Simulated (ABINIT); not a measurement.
**Ag3SI (R3): G0W0 on several meshes in ABINIT**

How does the mesh move the gap of Ag3SI (R3)?

Calculated with ABINIT 10.8.3; LDA and many-body steps on it, plane waves.

Report form: the programs' logs are mostly left out.

## 1. The starting structure

The structure is trigonal, space group R3 (No. 146). The conventional cell has a = 6.883 Å, b = 6.883 Å, c = 8.430 Å, α = 90.00°, β = 90.00°, γ = 120.00°. Nearest to Ag lie 2 S at 2.52 to 2.54 Å and 4 Ag at 3.01 to 3.11 Å and 2 I at 3.02 to 3.16 Å. S has 6 Ag at 2.52 to 2.54 Å nearest. Nearest to I lie 6 Ag at 3.02 to 3.16 Å. Farther neighbours and most contacts between anions are not listed.

The cell and positions come from the Crystallography Open Database and are kept as given unless a step says otherwise. Spin-orbit coupling is left out unless a step names it.

## 2. Empty states on the mesh, 2×2×2 mesh, 415 bands

This step: ABINIT 10.8.3; DFT, LDA, plane waves, norm-conserving pseudopotentials.

The sums over transitions need many empty states on a uniform mesh; this step solves for them.

The input, run.abi:

```
acell 3*1.0 Angstrom
rprim 
  3.441686693909 1.987058739195 2.810125418200
  -3.441686693909 1.987058739195 2.810125418200
  0.000000000000 -3.974117478390 2.810125418200
ntypat 3
znucl 47 16 53
natom 5
typat 1 1 1 2 3
xred 
  0.530000000000 0.889500000000 0.017500000000
  0.017500000000 0.530000000000 0.889500000000
  0.889500000000 0.017500000000 0.530000000000
  0.031900000000 0.031900000000 0.031900000000
  0.500000000000 0.500000000000 0.500000000000
pp_dirpath "pseudos"
pseudos "Ag.upf, S.upf, I.upf"
ecut 39
ngkpt 2 2 2
nshiftk 1
shiftk 0 0 0
kptopt 1
chksymbreak 0
iscf -2
irdden 1
istwfk *1
nband 415
nbdbuf 36
tolwfr 1e-09
nstep 60
prtvol 0
indata_prefix "in"
outdata_prefix "out"
tmpdata_prefix "tmp"
```

Started as:

```
$ OMP_NUM_THREADS=1 mpirun -n 4 abinit run.abi > log
```

Elapsed: 4 min, on 4 MPI ranks of Arm Neoverse V2, shared host; peak memory 0.66 GiB; 16 min of CPU time.

Numbers from this step:

| Quantity | Value |
| --- | --- |
| gap | 0.5200 eV |
| k of the valence top | 0.5, 0.5, 0 |
| k of the conduction bottom | 0, 0, 0 |
| least direct gap | 0.9086 eV |
| k points computed | 4 |
| lowest point of the top converged band, above the valence top | 110.8257 eV |

On this mesh the gap is 0.520 eV.

The density comes from a self-consistent run that is not shown.

## 3. Screening, 2×2×2 mesh, 175 bands, screening to 141.5 eV

The RPA dielectric matrix is built and inverted for each q.

This step: RPA screening on LDA, plane waves, norm-conserving pseudopotentials.

Changes to run.abi since step 2:

```diff
@@ -23,10 +23,11 @@
 chksymbreak 0
-iscf -2
-irdden 1
 istwfk *1
-nband 415
-nbdbuf 36
-tolwfr 1e-09
-nstep 60
-prtvol 0
+occopt 1
+irdwfk 1
+optdriver 3
+nband 175
+ecuteps 5.2
+inclvkb 2
+awtr 1
+symchi 1
 indata_prefix "in"
```

Wall time 63 s (4 MPI ranks); peak memory 1.4 GiB; 4.2 min of CPU time.

Numbers from this step:

```
ε∞ with local fields, on this mesh, along the program's q direction : 27.31
the same without local fields                                       : 29.58
plasma frequency                                                    : 28.93 eV
plane waves in the screening matrix                                 : 461
```

Local fields lower ε∞ by 8 %. On a Γ-centred mesh this coarse the value itself is usually too large, while a short band sum pulls it down.

## 4. 2×2×2

The self-energy is evaluated for the states that the input lists, and the levels follow from it, in one-shot runs by the linearised quasiparticle equation.

This step: G0W0 on LDA, plane waves, norm-conserving pseudopotentials.

Changes to run.abi since step 3:

```diff
@@ -26,8 +26,17 @@
 irdwfk 1
-optdriver 3
+optdriver 4
 nband 175
+gwcalctyp 0
+ecutsigx 39
+symsigma 1
+nkptgw 2
+kptgw 
+  0.5000000000 0.5000000000 0.0000000000
+  0.0000000000 0.0000000000 0.0000000000
+bdgw 
+  34 37
+  34 38
 ecuteps 5.2
-inclvkb 2
-awtr 1
-symchi 1
+irdscr 1
+ppmodel 1
 indata_prefix "in"
```

Elapsed: 24 s, on 4 MPI ranks; peak memory 1.2 GiB; 94 s of CPU time.

Numbers from this step:

| Quantity | Value |
| --- | --- |
| G0W0 gap on the points computed | 1.166 eV |
| starting gap on the mesh | 0.5200 eV |
| k of the valence top | 0.5, 0.5, 0 |
| k of the conduction bottom | 0, 0, 0 |
| Z at the valence top | 0.789 |
| Z at the conduction bottom | 0.796 |
| least direct G0W0 gap on the computed points | 1.607 eV |

The gap on the mesh goes from 0.52 eV to 1.17 eV, a correction of +0.65 eV.

## 5. Empty states on the mesh, 4×4×4 mesh, 191 bands

This step: DFT, LDA, plane waves, norm-conserving pseudopotentials.

Changes to run.abi since step 4:

```diff
@@ -18,3 +18,3 @@
 ecut 39
-ngkpt 2 2 2
+ngkpt 4 4 4
 nshiftk 1
@@ -23,20 +23,10 @@
 chksymbreak 0
+iscf -2
+irdden 1
 istwfk *1
-occopt 1
-irdwfk 1
-optdriver 4
-nband 175
-gwcalctyp 0
-ecutsigx 39
-symsigma 1
-nkptgw 2
-kptgw 
-  0.5000000000 0.5000000000 0.0000000000
-  0.0000000000 0.0000000000 0.0000000000
-bdgw 
-  34 37
-  34 38
-ecuteps 5.2
-irdscr 1
-ppmodel 1
+nband 191
+nbdbuf 16
+tolwfr 1e-09
+nstep 60
+prtvol 0
 indata_prefix "in"
```

Wall time 4.1 min (4 MPI ranks); peak memory 0.76 GiB; 16 min of CPU time.

This step gave:

- gap: 0.5200 eV
- k of the valence top: 0.5, 0.5, 0
- k of the conduction bottom: 0, 0, 0
- least direct gap: 0.9086 eV
- k points computed: 14
- lowest point of the top converged band, above the valence top: 58.7869 eV

On this mesh the gap is 0.520 eV.

## 6. Screening, 4×4×4 mesh, 175 bands, screening to 141.5 eV

This step: RPA screening on LDA, plane waves, norm-conserving pseudopotentials.

Changes to run.abi since step 5:

```diff
@@ -23,10 +23,11 @@
 chksymbreak 0
-iscf -2
-irdden 1
 istwfk *1
-nband 191
-nbdbuf 16
-tolwfr 1e-09
-nstep 60
-prtvol 0
+occopt 1
+irdwfk 1
+optdriver 3
+nband 175
+ecuteps 5.2
+inclvkb 2
+awtr 1
+symchi 1
 indata_prefix "in"
```

Elapsed: 15 min, on 4 MPI ranks; peak memory 3.8 GiB.

This step gave:

- ε∞ with local fields, on this mesh, along the program's q direction: 10.57
- the same without local fields: 11.54
- plasma frequency: 28.93 eV
- plane waves in the screening matrix: 461

## 7. 4×4×4

This step: G0W0 on LDA, plane waves, norm-conserving pseudopotentials.

Changes to run.abi since step 6:

```diff
@@ -26,8 +26,17 @@
 irdwfk 1
-optdriver 3
+optdriver 4
 nband 175
+gwcalctyp 0
+ecutsigx 39
+symsigma 1
+nkptgw 2
+kptgw 
+  0.5000000000 0.5000000000 0.0000000000
+  0.0000000000 0.0000000000 0.0000000000
+bdgw 
+  34 37
+  34 38
 ecuteps 5.2
-inclvkb 2
-awtr 1
-symchi 1
+irdscr 1
+ppmodel 1
 indata_prefix "in"
```

The job ended after 87 s (4 MPI ranks; peak memory 3.2 GiB; 5.8 min of CPU time).

This step gave:

```
G0W0 gap on the points computed              : 1.345 eV
starting gap on the mesh                     : 0.5200 eV
k of the valence top                         : 0.5, 0.5, 0
k of the conduction bottom                   : 0, 0, 0
Z at the valence top                         : 0.791
Z at the conduction bottom                   : 0.801
least direct G0W0 gap on the computed points : 1.753 eV
```

Against G0W0 in ABINIT (2×2×2 mesh, 175 bands, screening to 141.5 eV, Godby-Needs plasmon pole), the gap moves by +0.179 eV.

## 8. The runs together

Times are wall times on 4 MPI ranks of Arm Neoverse V2, shared host, good to a factor of about two. A run's time includes the screening step that it read.

```
  run   mesh  bands  screening cutoff (eV)  DFT gap (eV)  gap on the mesh (eV)  direct (eV)  ε∞ used    time
2×2×2  2×2×2    175                  141.5         0.520                 1.166        1.607    27.31    86 s
4×4×4  4×4×4    175                  141.5         0.520                 1.345        1.753    10.57  17 min
```

## 9. Outcome

```json
{"2×2×2": "1.166 eV", "4×4×4": "1.345 eV", "known limits": "not at the basis limit; mesh may overstate the screening; d shell near the gap, gap tends to lie low; no spin-orbit coupling; coarse k mesh"}
```

In words: 4×4×4: +0.179 eV against 2×2×2. Bands and cutoff are finite, so the gap is not at the basis limit. The miss can reach some tenths of an eV and take either sign; the mesh is an error of its own. In the G0W0 runs levels were corrected at 2 k points alone, so a gap called «on the mesh» is the least over those, and an edge elsewhere would be missed. The 2×2×2 mesh is coarse for this cell, which bears on the long-range parts of exchange and screening. For the LDA start: The RPA ε∞ on this mesh reaches over 25; with a narrow direct gap a coarse mesh can overstate it, and the correction is then too small. A d shell, filled or nearly so, lies near the gap. One-shot GW converges very slowly in bands there, not always from below, and on a semilocal start the gap tends to come out low; starts rich in exact exchange can overshoot instead. The many-body steps are scalar-relativistic: spin-orbit coupling is not in them.

[Paths, hosts, dates, memory and timing lines, banners, echoed tables and standing remarks are left out of the program output.]

[Logs are printed without paths, hosts, clocks, repeated set-up lines and the standing remarks that a program may print on its own settings, such as how far it seeks lower states.]

[Runs of the session that timed out or met a known fault of the program may be left out.]

[Hosts, paths, dates, database ids (printed as entryN), source tags and the programs' standing remarks are cut or masked in the printed files.]

[G0W0 gaps are taken among the corrected bands and points alone; a level outside them can change the order at an edge.]

[Where the unnamed code stands beside ABINIT at settings called matched, ABINIT's density can come from a denser mesh and the files from another edition; pairs whose starting gaps differed by over 0.03 eV were left out, so agreement reads better than it is.]
